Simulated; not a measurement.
## YVO3: the spin model worked by hand

Given the computed couplings of YVO3, work out by hand what they imply, and check the program's own numbers.

Method: PBEsol with U = 3.2 eV on V d; plane-wave spin-polarised DFT, collinear, default PAW files, exchange couplings from one run's states.

The experiments to compare with:

“Magnetization reversal in the orthovanadate RVO3 compounds (R = La, Nd, Sm, Gd, Er and Y): Inhomogeneities caused by defects in the orbital sector of quasi-one-dimensional orbital systems” (2007, arxiv:cond-mat/0702527) reports for YVO3, orthorhombic perovskite (Pbnm), by heat capacity (floating-zone single crystal): ordering temperature (antiferromagnetic spin ordering of V (Neel temperature)) 115 K [Spin order sets in below the orbital ordering temperature, so not in the undistorted …].

In doubt: warnings of the run leave room for a lower electronic state (in some of the runs), so energies may not be the lowest and differences between runs may mislead; couplings from runs with rigid moments are approximate, which bears on exchange couplings and what follows from them.

### Step 1. The structure

Symmetry: Pnma, No. 62, orthorhombic system. Conventional cell: a = 5.589 Å, b = 7.550 Å, c = 5.282 Å, α = 90.00°, β = 90.00°, γ = 90.00°. Y has 8 O at 2.24 to 2.67 Å nearest. Nearest to V lie 6 O at 1.99 to 2.04 Å. Nearest to O lie 2 V at 1.99 Å and 2 Y at 2.24 to 2.30 Å. Nearest to O lie 2 V at 1.99 to 2.04 Å and 3 Y at 2.28 to 2.67 Å. Farther neighbours and most contacts between anions are not listed.

### Step 2. What the run gave

input.yaml

```yaml
crystal:
  lattice:
    - [5.58868, 0.0, 0.0]
    - [0.0, 7.5503, 0.0]
    - [0.0, 0.0, 5.28164]
  atoms:
    - { symbol: "Y", position: [0.42944, 0.75, 0.97859] }
    - { symbol: "Y", position: [0.57056, 0.25, 0.02141] }
    - { symbol: "Y", position: [0.07056, 0.25, 0.47859] }
    - { symbol: "Y", position: [0.92944, 0.75, 0.52141] }
    - { symbol: V, position: [0.0, 0.0, 0.0], spin: 1.5 }
    - { symbol: V, position: [0.0, 0.5, 0.0], spin: -1.5 }
    - { symbol: V, position: [0.5, 0.0, 0.5], spin: -1.5 }
    - { symbol: V, position: [0.5, 0.5, 0.5], spin: 1.5 }
    - { symbol: O, position: [0.9614, 0.25, 0.88757] }
    - { symbol: O, position: [0.0386, 0.75, 0.11243] }
    - { symbol: O, position: [0.5386, 0.75, 0.38757] }
    - { symbol: O, position: [0.4614, 0.25, 0.61243] }
    - { symbol: O, position: [0.29958, 0.0571, 0.18691] }
    - { symbol: O, position: [0.70042, 0.5571, 0.81309] }
    - { symbol: O, position: [0.20042, 0.9429, 0.68691] }
    - { symbol: O, position: [0.79958, 0.4429, 0.31309] }
    - { symbol: O, position: [0.70042, 0.9429, 0.81309] }
    - { symbol: O, position: [0.29958, 0.4429, 0.18691] }
    - { symbol: O, position: [0.79958, 0.0571, 0.31309] }
    - { symbol: O, position: [0.20042, 0.5571, 0.68691] }
magnetization:
  spin_polarized: true
kpoints:
  mp_grid: { grid: [6, 4, 6] }
  band_path:
    path:
      - [0.0, 0.0, 0.0]
      - [0.5, 0.0, 0.0]
      - [0.5, 0.5, 0.0]
      - [0.0, 0.0, 0.0]
      - [0.0, 0.0, 0.5]
      - [0.5, 0.5, 0.5]
      - [0.0, 0.5, 0.0]
    npoints: 11
hamiltonian:
  xc: pbesol
  hubbard:
    sites: [{ species: V, l: d, u_eff: 3.2, starting_ns: occupation_matrices }]
scf:
  occupations: { method: fermi_dirac, width: 0.05 }
  lower_state_search: "off"
output:
  write_bands: true
  eigenstates:
    nscf_kmesh: { grid: [6, 4, 6] }
    top_band: c168
    exchange_couplings: { magnetic: [{ species: V }] }
checkpoint:
  read: ground.run
```

Launch:

```bash
dft run input.yaml --threads 32 --pin off --max-ram 143360MiB --backend cuda --events-out ev --progress --plain --runs-dir out
```

Numbers of over 12 decimals in the logs are rounded to 6 here.

The program printed:

```text
[...]
k-point 55 ↓: bands = ["-52.3959", "-52.3959", "-50.6065", "-50.6065", "-29.0326", "-29.0326", "-29.0313", "-29.0313", "-26.5045", "-26.5045", "-26.4909", "-26.4909", "-26.1149", "-26.1149", "-25.0201", "-25.0201", "-24.9412", "-24.9412", "-23.8708", "-23.8708", "-9.8235", "-9.8235", "-9.8219", "-9.8219", "-9.3432", "-9.3432", "-9.3404", "-9.3404", "-9.1066", "-9.1066", "-9.1029", "-9.1029", "-5.4211", "-5.4211", " [...]
Occupation matrices written to <dir>
[key lines of the parts left out:]
SCF converged after 14 iterations
```

Elapsed: 36 s, on 1 × NVIDIA GB200 with 32 threads of Arm Neoverse V2, shared host; peak memory 6 GiB.

This run about the antiferromagnetic state, at constrained moments, gave the couplings below. The convention is E = −Σ J_ij e_i·e_j over ordered pairs of unit vectors, so every pair counts twice and J > 0 favours parallel moments. The V atoms that carry the moments see the same couplings, so one of them stands for all; s is +1 for neighbours whose moment is parallel in this state and −1 for opposed ones.

| distance (Å) | neighbours z | s | J (meV) |
| --- | --- | --- | --- |
| 3.78 | 2 | -1 | -2.11 |
| 3.84 | 4 | -1 | -2.64 |

Shells beyond 3.84 Å are left out: from this cut on the running sum stays, over the next shells, within 2.5 % of the sum out to 8.6 Å, so closeness to the program's value is partly built in; the exercise shows the formula.

### Step 3. The molecular field

In mean field each spin sees h = 2 J₀ m along its own direction, with J₀ = Σ z s J (the 2 comes from counting each pair twice). For classical unit spins m = coth x − 1/x with x = h/k_BT, which is x/3 for small x, so order sets in at k_BT = 2 J₀/3.

| distance (Å) | z × s × J | term (meV) | running J₀ (meV) | 2 J₀/3k_B (K) |
| --- | --- | --- | --- | --- |
| 3.78 | 2 × (-1) × (-2.11) | 4.22 | 4.22 | 32.6 |
| 3.84 | 4 × (-1) × (-2.64) | 10.6 | 14.8 | 114 |

With k_B = 0.08617 meV/K: T = 2 × 14.78 / (3 × 0.08617) = 114 K. The program, summing all shells, gives 112 K.

### Step 4. Energies of other orders

The energy of a collinear order is −Σ z s J a spin, with the signs s of that order. Summed by program over every pair out to 8.6 Å, against the free energies of self-consistent runs at a smearing of 0.05 eV (meV a magnetic atom, above «antiferro +−−+»; q in fractions of the reciprocal vectors of the smallest cell):

| typed order | from the couplings | self-consistent | largest moment (μB) |
| --- | --- | --- | --- |
| antiferro ++−− | 8.54 | 5.19 | 1.47 |
| antiferro q=(1/2,0,1/2) +−−++−−+ | 9.48 | 8.33 | 1.49 |
| antiferro q=(1/2,0,0) +−+−+−+− | 18.1 | 16.3 | 1.48 |
| ferro ++++ | 29.7 | 28.0 | 1.50 |

### Step 5. Summary of results

```
J₀ from the table                     : 14.8 meV
mean-field temperature by hand        : 114 K
mean-field temperature of the program : 112 K
```

**Reading.** The table gives J₀ = 14.8 meV and a mean-field temperature of 114 K, 2.0 % from the program's value. Summed by distance, the neighbours at 3.84 Å support the order most, with 10.6 meV. The couplings miss the energies of the other orders by up to 65 %; leaving out the last 1 Å of pairs moves the sums by up to 0.139 meV. Fluctuations lower the estimate: 73.9 K by Tyablikov, against 112 K in mean field. Possible causes of the miss against experiment: the U used is a customary value (see the range over U); classical spins order lower than quantum ones.

What this leaves open: The temperatures are classical; the common factor (S+1)/S = 2 would raise each of them, so which level comes nearest to experiment can rest on a cancellation. Couplings at another state differ pair by pair by 29 % of their summed size (both at rigid moments); this tests the other formula, not the couplings tabled. In sibling runs with other settings (the Hubbard U, the kind of rotation, the functional and Hund's J; 2 of 6 at rigid moments) the mean-field temperature, where this order stays the lowest by its couplings, runs from 91.0 to 135 K; it is not, or not firmly, in 2 (U = 0 and U = 3.9 eV, J = 0.7 eV on V d). This exercise is set only for crystals whose listed pairs give the program's mean-field value within 4 %, so that agreement is no test of the method. Temperatures are for classical spins of fixed length. The cell is a database entry; whether it is the phase that this substance takes at low temperature was not checked, so the results belong to this structure alone. The program's own search for lower states was off in the run that this rests on.

Calculation against experiment:

```
                quantity  measured  mean field, by hand     Tyablikov
ordering temperature (K)       115         114 (-0.6 %)  74 (-35.7 %)
```

Measured values from arxiv:cond-mat/0702527 (2007).

How well it matches: For the ordering temperature, of the levels listed nearest comes mean field, by hand (-0.6 %) and farthest Tyablikov (-35.7 %). No cell relaxation is part of this session.

[Logs and program files are shortened in this print: banners, set-up blocks, solver, clock and traceback lines can be left out without a mark of their own.]

[Logs are printed without paths, hosts, clocks, repeated set-up lines and the standing remarks that a program may print on its own settings, such as how far it seeks lower states.]

[Hosts, paths, dates, database ids (printed as entryN), source tags and the programs' standing remarks are cut or masked in the printed files.]

[Where a cell is said to come from a database of computed structures, the database is the Materials Project.]
